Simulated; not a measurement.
## Cost against accuracy in the optics of GeF4 (model structure)

Aim: to see which settings the spectrum of GeF4 (model structure) depends on, and what each costs. The cell was made here by substitution or stacking, whether or not such a phase is known.

Calculated with an electronic-structure code; DFT, PBE, plane-wave PAW, default files, scalar-relativistic, independent-particle optical response without local fields.

**1. The starting structure**

The cell holds 5 atoms: 1 Ge and 4 F. Cell: a = 3.861 Å, b = 5.461 Å, c = 30.967 Å, α = 90.0°, β = 90.0°, γ = 45.0°. All Sn replaced by Ge in a single layer of SnF4. Vacuum lies along c. The height across the vacuum is the one that the program set for its solve, not the one typed.

**2. Relaxation**

The structure was built or cut out here, so it is relaxed before any spectrum is computed.

This step: DFT, PBE, plane-wave PAW, default files, scalar-relativistic, relaxation.

Input file input.yaml:

```yaml
crystal:
  lattice:
    - [3.86129428, 0.0, 0.0]
    - [3.86129428, 3.86129428, 0.0]
    - [0.0, 0.0, 19.75882]
  atoms:
    - { symbol: Ge, position: [0.0, 0.0, 0.5] }
    - { symbol: F, position: [0.5, 0.5, 0.5] }
    - { symbol: F, position: [0.5, 0.0, 0.5] }
    - { symbol: F, position: [0.0, 0.0, 0.59068561] }
    - { symbol: F, position: [0.0, 0.0, 0.40931439] }
  periodic: [true, true, false]
kpoints:
  mp_grid: { grid: [10, 10, 1] }
scf:
  occupations: { method: fermi_dirac, width: 0.05 }
hamiltonian:
  xc: pbe
  pseudopotentials: { kind: paw }
output:
  forces: true
  stress: true
relax:
  f_tol: 0.02
  max_steps: 50
  cell: {}
```

Started as:

```console
$ dft run input.yaml --threads 4 --pin off --max-ram 8192MiB --backend cpu --events-out ev --progress --plain --runs-dir out
```

Numbers of over 12 decimals in the logs are rounded to 6 here.

The log of the run:

```text
[...]
cell:  # Å, volume = 457.5537 Å³
    - [3.843872, 0, 0.0]
    - [3.843872, 3.843872, 0.0]
    - [0.0, 0.0, 30.967363]
  atoms:
    - { symbol: Ge, position: [0, 0, 0.319027] }
    - { symbol: F, position: [0.5, 0.5, 0.319027] }
    - { symbol: F, position: [0.5, 0, 0.319027] }
    - { symbol: F, position: [0, 0, 0.374387] }
    - { symbol: F, position: [0, 0, 0.263666] }
[key lines of the parts left out:]
SCF converged after 7 iterations
Free energy (F): -7528.724501 eV
Fermi energy:    -8.375528 eV
P = ½ c Tr σ = -0.0312 N/m
```

Wall time 15 s (4 threads of Intel Xeon Platinum 8375C at 2.90GHz (Ice Lake), shared host); peak memory 0.9 GiB.

With the open boundary the program solves in a cell lengthened to 31.0 Å along the normal; volumes below are of that cell.

Relaxation path:

```csv
step,energy less that of the first step (eV),largest force component (eV/Å),volume (Å³)
1,0.0000,1.8452,461.71
2,-0.1205,0.9931,459.09
3,-0.1587,0.2752,457.24
4,-0.1610,0.0109,457.55
5*,-0.1582,0.0104,457.55
```

Relaxation steps marked * repeat the geometry before them on a plane-wave basis chosen anew for their cell, so energy and pressure can jump there.

Forces are held to the 16 operations that the run works with; a distortion that breaks them can't arise in this run.

```csv
cell as run,before,after,change
a (Å),3.861,3.844,-0.5 %
b (Å),5.461,5.436,-0.5 %
```

The atoms that moved most (Å, along periodic axes as changes of fractional coordinates times the final cell, across vacuum about the mean position):

```csv
atom,dx,dy,dz,length
F5,0.000,0.000,0.077,0.077
F4,0.000,0.000,-0.077,0.077
```

Final coordinates:

```xyz
5
Lattice="3.8439 0.0000 0.0000 3.8439 3.8439 0.0000 0.0000 0.0000 30.9674" Properties=species:S:1:pos:R:3
Ge    0.0000    0.0000    9.8794
F     3.8439    1.9219    9.8794
F     1.9219    0.0000    9.8794
F     0.0000    0.0000   11.5938
F     0.0000    0.0000    8.1650
```

The relaxation ends with a largest force component of 0.010 eV/Å.

**3. Spectrum**

With the density converged, the vertical transitions are summed over the zone.

This step: DFT, PBE, plane-wave PAW, default files, scalar-relativistic, independent-particle optical response without local fields.

Input file input.yaml:

```yaml
crystal:
  lattice:
    - [3.8438722143, 0.0, 0.0]
    - [3.8438722143, 3.8438722143, 0.0]
    - [0.0, 0.0, 18.43]
  atoms:
    - { symbol: Ge, position: [0.0, 0.0, 0.5] }
    - { symbol: F, position: [0.5, 0.5, 0.5] }
    - { symbol: F, position: [0.5, 0.0, 0.5] }
    - { symbol: F, position: [0.0, 0.0, 0.5930203843] }
    - { symbol: F, position: [0.0, 0.0, 0.4069796157] }
kpoints:
  mp_grid: { grid: [10, 10, 1] }
scf:
  occupations: { method: fixed }
hamiltonian:
  xc: pbe
  pseudopotentials: { kind: paw }
output:
  optics:
    e_range: [0, 15]
    de: 0.05
    sigma: 0.1
    nscf_kmesh: { grid: [14, 14, 1] }
    bands: { spectra_wanted_up_to: 15 }
```

The log of the run:

```text
[...]
Crystal: 5 atoms, lattice volume = 272.310 Å³
Basis set: ecut = 420 eV, 5341 PW (Γ)
Bands: 26, of which v1, the nominal top of the filled ones, is band 21 counted from 1 (20 counted from 0)
[...]
k-points: 21 of 100
[...]
SCF 1 converged in 9 iterations: F = -7528.724794 eV  dr2 = 2.43e-12
[...]
SCF converged after 9 iterations
Free energy (F): -7528.724794 eV
[...]
Fermi energy:    -7.975093 eV
[...]
(head of the table of spectra)
# eps_inf(xx yy zz) = 1.328278 1.328278 1.374278
# eps_inf_bands = all
# eps_inf_summed_bands(xx yy zz) = 1.263989 1.263989 1.313028
# eps_inf_completed(xx yy zz) = 1.328278 1.328278 1.374278
# k_sum = mesh_cells
# eps2_relative_error = 0.0008
# eps_inf_relative_error = 0.0070
# f_sum_n_eff(xx yy zz) = 9.412910 9.412910 9.937684 of n_electrons = 42.000000
# f_sum_n_eff_momentum_only(xx yy zz) = 8.967137 8.967137 9.637980
# n_bands = 50
# n_bands_set_by = photon_energy
# valid_up_to_ev = 19.353103
# evaluated_top_ev = 46.450000
# all_electron_strengths = true
# band_completion = completed
# lanczos_steps = 10
# wanted_up_to_ev = 15.000000
# change_inside_cells = 0.0016 (estimated)
```

Elapsed: 19 s, on 4 threads; peak memory 1.2 GiB.

This step gave:

```
static polarisability along x                         : 0.4815 Å
onset (0.5 % absorbance, or the direct gap if higher) : 4.695 eV
strongest absorbance peak                             : 11.48 eV
peak absorbance                                       : 6.449 %
least direct gap on the mesh                          : 4.677 eV
bands summed                                          : 50
spectra valid up to                                   : 19.35 eV
program's estimate of the k-sum error in Im epsilon   : 0.08 %
electrons in the f-sum                                : 9.413
```

The absorbance of the free sheet, E ∥ x or y has structure finer than the step of the table below, so its rows give means over 0.25 eV, whole bins alone (the curve runs from 0 to 15 eV). Peaks (eV: height): 8.200: 3.18, 10.750: 6.20, 11.500: 6.43, 12.250: 4.89, 13.500: 5.67.

Table of absorbance of the free sheet, E ∥ x or y by photon energy; means over each step:

photon energy (eV), absorbance of the free sheet, E ∥ x or y (%) and a bar:
```
     4.25       0.00 
     4.50       0.04 
     4.75       0.61 ###
     5.00       0.78 ####
     5.25       0.72 ####
     5.50       0.68 ###
     5.75       0.74 ####
     6.00       1.40 #######
     6.25       1.52 ########
     6.50       1.55 ########
     6.75       1.73 #########
     7.00       1.58 ########
     7.25       1.36 #######
     7.50       1.28 ######
     7.75       1.24 ######
     8.00       1.63 ########
     8.25       2.56 #############
     8.50       1.17 ######
     8.75       0.69 ###
     9.00       0.42 ##
     9.25       0.26 #
     9.50       0.15 #
     9.75       0.14 #
    10.00       2.26 ###########
    10.25       4.45 ######################
    10.50       5.13 #########################
    10.75       5.89 #############################
    11.00       5.06 #########################
    11.25       5.21 ##########################
    11.50       6.06 ##############################
    11.75       4.60 #######################
    12.00       3.86 ###################
    12.25       4.71 #######################
    12.50       4.09 ####################
    12.75       3.83 ###################
    13.00       3.98 ####################
    13.25       4.60 #######################
    13.50       5.37 ###########################
    13.75       4.56 #######################
    14.00       3.45 #################
    14.25       3.06 ###############
    14.50       3.29 ################
    14.75       3.62 ##################
```

**4. Open boundary along the normal**

A sheet's results per area should not hang on the cell's height; this step tests that.

input.yaml: that of step 3 with these lines changed.

```diff
@@ -11,2 +11,3 @@
     - { symbol: F, position: [0.0, 0.0, 0.4069796157] }
+  periodic: [true, true, false]
 kpoints:
```

The log of the run:

```text
[...]
Crystal: 5 atoms, lattice volume = 452.975 Å³
Basis set: ecut = 420 eV, 8919 PW (Γ)
Bands: 26, of which v1, the nominal top of the filled ones, is band 21 counted from 1 (20 counted from 0)
[...]
k-points: 21 of 100
[...]
SCF 1 converged in 10 iterations: F = -7528.724602 eV  dr2 = 1.17e-13
[...]
SCF converged after 10 iterations
Free energy (F): -7528.724602 eV
[...]
Fermi energy:    -10.635386 eV
[...]
(head of the table of spectra)
# eps_inf(xx yy zz) = 1.197375 1.197375 1.225082
# eps_inf_bands = all
# eps_inf_summed_bands(xx yy zz) = 1.157461 1.157461 1.186542
# eps_inf_completed(xx yy zz) = 1.197375 1.197375 1.225082
# k_sum = mesh_cells
# eps2_relative_error = 0.0008
# eps_inf_relative_error = 0.0072
# f_sum_n_eff(xx yy zz) = 9.199829 9.199829 9.656434 of n_electrons = 42.000000
# f_sum_n_eff_momentum_only(xx yy zz) = 8.804975 8.804975 9.409803
# n_bands = 58
# n_bands_set_by = photon_energy
# valid_up_to_ev = 18.574289
# evaluated_top_ev = 46.300000
# all_electron_strengths = true
# band_completion = completed
# lanczos_steps = 10
# wanted_up_to_ev = 15.000000
# change_inside_cells = 0.0010 (estimated)
```

It took 38 s on 4 threads; peak memory 1.6 GiB; 2.5 min of CPU time.

Read-outs, printed or worked out from the files:

* onset (0.5 % absorbance, or the direct gap if higher): 4.696 eV
* strongest absorbance peak: 11.49 eV
* peak absorbance: 6.505 %
* bands summed: 58
* spectra valid up to: 18.57 eV
* electrons in the f-sum: 9.200

The absorbance of the free sheet has structure finer than the step of the table below, so its rows give means over 0.25 eV, whole bins alone (the curve runs from 0 to 15 eV). Peaks (eV: height): base run 8.200: 3.18, 10.750: 6.20, 11.500: 6.43, 12.250: 4.89, 13.500: 5.67; open boundary along the normal 8.200: 3.18, 10.750: 6.19, 11.500: 6.49, 13.300: 5.17.

The runs together. Table of absorbance of the free sheet by photon energy; means over each step:

```csv
photon energy (eV),base run (%),open boundary along the normal (%)
4.25,0,0
4.50,0.0387,0.0387
4.75,0.612,0.612
5.00,0.775,0.776
5.25,0.723,0.723
5.50,0.680,0.680
5.75,0.741,0.740
6.00,1.40,1.40
6.25,1.52,1.52
6.50,1.55,1.55
6.75,1.73,1.73
7.00,1.58,1.58
7.25,1.36,1.36
7.50,1.28,1.28
7.75,1.24,1.24
8.00,1.63,1.63
8.25,2.56,2.56
8.50,1.17,1.17
8.75,0.685,0.685
9.00,0.422,0.422
9.25,0.260,0.260
9.50,0.153,0.154
9.75,0.135,0.135
10.00,2.26,2.26
10.25,4.45,4.46
10.50,5.13,5.14
10.75,5.89,5.89
11.00,5.06,5.04
11.25,5.21,5.18
11.50,6.06,6.11
11.75,4.60,4.71
12.00,3.86,3.96
12.25,4.71,4.41
12.50,4.09,3.96
12.75,3.83,3.80
13.00,3.98,4.37
13.25,4.60,4.93
13.50,5.37,4.77
13.75,4.56,4.37
14.00,3.45,3.73
14.25,3.06,3.52
14.50,3.29,3.11
14.75,3.62,3.27
```

The static polarisability hardly moves (0.4815 to 0.4815 Å), the least direct gap stays at 4.68 eV, the onset stays at 4.70 eV and the strongest peak stays at 11.5 eV, at 2.0 times the base run's time.

**5. Coarser mesh, 8×8×1**

A change of the response mesh tests the sum over the zone.

input.yaml: that of step 4 with these lines changed.

```diff
@@ -11,3 +11,2 @@
     - { symbol: F, position: [0.0, 0.0, 0.4069796157] }
-  periodic: [true, true, false]
 kpoints:
@@ -24,3 +23,3 @@
     sigma: 0.1
-    nscf_kmesh: { grid: [14, 14, 1] }
+    nscf_kmesh: { grid: [8, 8, 1] }
     bands: { spectra_wanted_up_to: 15 }
```

The log of the run:

```text
[...]
Crystal: 5 atoms, lattice volume = 272.310 Å³
Basis set: ecut = 420 eV, 5341 PW (Γ)
Bands: 26, of which v1, the nominal top of the filled ones, is band 21 counted from 1 (20 counted from 0)
[...]
k-points: 21 of 100
[...]
SCF 1 converged in 9 iterations: F = -7528.724794 eV  dr2 = 2.43e-12
[...]
SCF converged after 9 iterations
Free energy (F): -7528.724794 eV
[...]
Fermi energy:    -7.975093 eV
[...]
(head of the table of spectra)
# eps_inf(xx yy zz) = 1.328416 1.328416 1.374419
# eps_inf_bands = all
# eps_inf_summed_bands(xx yy zz) = 1.263981 1.263981 1.313052
# eps_inf_completed(xx yy zz) = 1.328416 1.328416 1.374419
# k_sum = mesh_cells
# eps2_relative_error = 0.0010
# eps_inf_relative_error = 0.0088
# f_sum_n_eff(xx yy zz) = 9.415173 9.415173 9.941556 of n_electrons = 42.000000
# f_sum_n_eff_momentum_only(xx yy zz) = 8.968832 8.968832 9.644613
# n_bands = 50
# n_bands_set_by = photon_energy
# valid_up_to_ev = 19.354346
# evaluated_top_ev = 46.450000
# all_electron_strengths = true
# band_completion = completed
# lanczos_steps = 11
# wanted_up_to_ev = 15.000000
# change_inside_cells = 0.0027 (estimated)
```

Run time: 12 s. Hardware: 4 threads; peak memory 0.98 GiB.

Read-outs, printed or worked out from the files:

```
static polarisability along x                         : 0.4817 Å
onset (0.5 % absorbance, or the direct gap if higher) : 4.695 eV
strongest absorbance peak                             : 11.48 eV
peak absorbance                                       : 6.452 %
bands summed                                          : 50
spectra valid up to                                   : 19.35 eV
program's estimate of the k-sum error in Im epsilon   : 0.1 %
electrons in the f-sum                                : 9.415
```

The absorbance of the free sheet has structure finer than the step of the table below, so its rows give means over 0.25 eV, whole bins alone (the curve runs from 0 to 15 eV). Peaks (eV: height): base run 8.200: 3.18, 10.750: 6.20, 11.500: 6.43, 12.250: 4.89, 13.500: 5.67; coarser mesh, 8×8×1 8.200: 3.18, 10.750: 6.20, 11.500: 6.43, 12.250: 4.89, 13.500: 5.67.

The runs together. Table of absorbance of the free sheet by photon energy; means over each step:

```csv
photon energy (eV),base run (%),"coarser mesh, 8×8×1 (%)"
4.25,0,0
4.50,0.0387,0.0388
4.75,0.612,0.612
5.00,0.775,0.775
5.25,0.723,0.723
5.50,0.680,0.679
5.75,0.741,0.740
6.00,1.40,1.40
6.25,1.52,1.52
6.50,1.55,1.55
6.75,1.73,1.73
7.00,1.58,1.58
7.25,1.36,1.36
7.50,1.28,1.28
7.75,1.24,1.24
8.00,1.63,1.63
8.25,2.56,2.56
8.50,1.17,1.17
8.75,0.685,0.685
9.00,0.422,0.422
9.25,0.260,0.260
9.50,0.153,0.153
9.75,0.135,0.135
10.00,2.26,2.26
10.25,4.45,4.45
10.50,5.13,5.13
10.75,5.89,5.89
11.00,5.06,5.06
11.25,5.21,5.21
11.50,6.06,6.06
11.75,4.60,4.60
12.00,3.86,3.86
12.25,4.71,4.71
12.50,4.09,4.09
12.75,3.83,3.83
13.00,3.98,3.98
13.25,4.60,4.60
13.50,5.37,5.37
13.75,4.56,4.56
14.00,3.45,3.45
14.25,3.06,3.06
14.50,3.29,3.29
14.75,3.62,3.63
```

The static polarisability hardly moves (0.4815 to 0.4817 Å), the least direct gap stays at 4.68 eV, the onset stays at 4.70 eV and the strongest peak stays at 11.5 eV, in 60 % of the base run's time.

**6. The ladder**

Times are for 4 threads of Intel Xeon Platinum 8375C at 2.90GHz (Ice Lake), shared host. The series side by side:

```csv
no.,run,static polarisability along x (Å),strongest absorbance peak (eV),"onset (0.5 % absorbance, or the direct gap if higher) (eV)",least direct gap on the mesh (eV),time,memory (GiB)
1,spectrum,0.4815,11.48,4.695,4.677,19 s,1.2
2,open boundary along the normal,0.4815,11.49,4.696,4.677,38 s,1.6
3,"coarser mesh, 8×8×1",0.4817,11.48,4.695,4.677,12 s,0.98
```

**7. Summary of results**

```
static polarisability along x                         : 0.481 Å
onset (0.5 % absorbance, or the direct gap if higher) : 4.70 eV
strongest absorbance peak                             : 11.5 eV
peak absorbance                                       : 6.45 %
```

What this shows: The static polarisability changes by under 1 % in “coarser mesh, 8×8×1” and “open boundary along the normal”. In the base run the highest peak of the absorbance is 6.4 % of normally incident light, at 11.48 eV (E ∥ x, up to 15 eV). Excitons and phonon-assisted transitions are missing, and so are local fields; PBE gaps are as a rule too small, which pulls the onset down and the polarisability up. In the base run ε includes the program's bounded estimate of what the bands above those summed add. In the base run the cell is 18.4 Å high, and the in-plane polarisability is (ε − 1) times that height over 4π; a run in another cell uses its own height.

[Logs are printed without paths, hosts, clocks, repeated set-up lines and the standing remarks that a program may print on its own settings, such as how far it seeks lower states.]

[Hosts, paths, dates, database ids (printed as entryN), source tags and the programs' standing remarks are cut or masked in the printed files.]
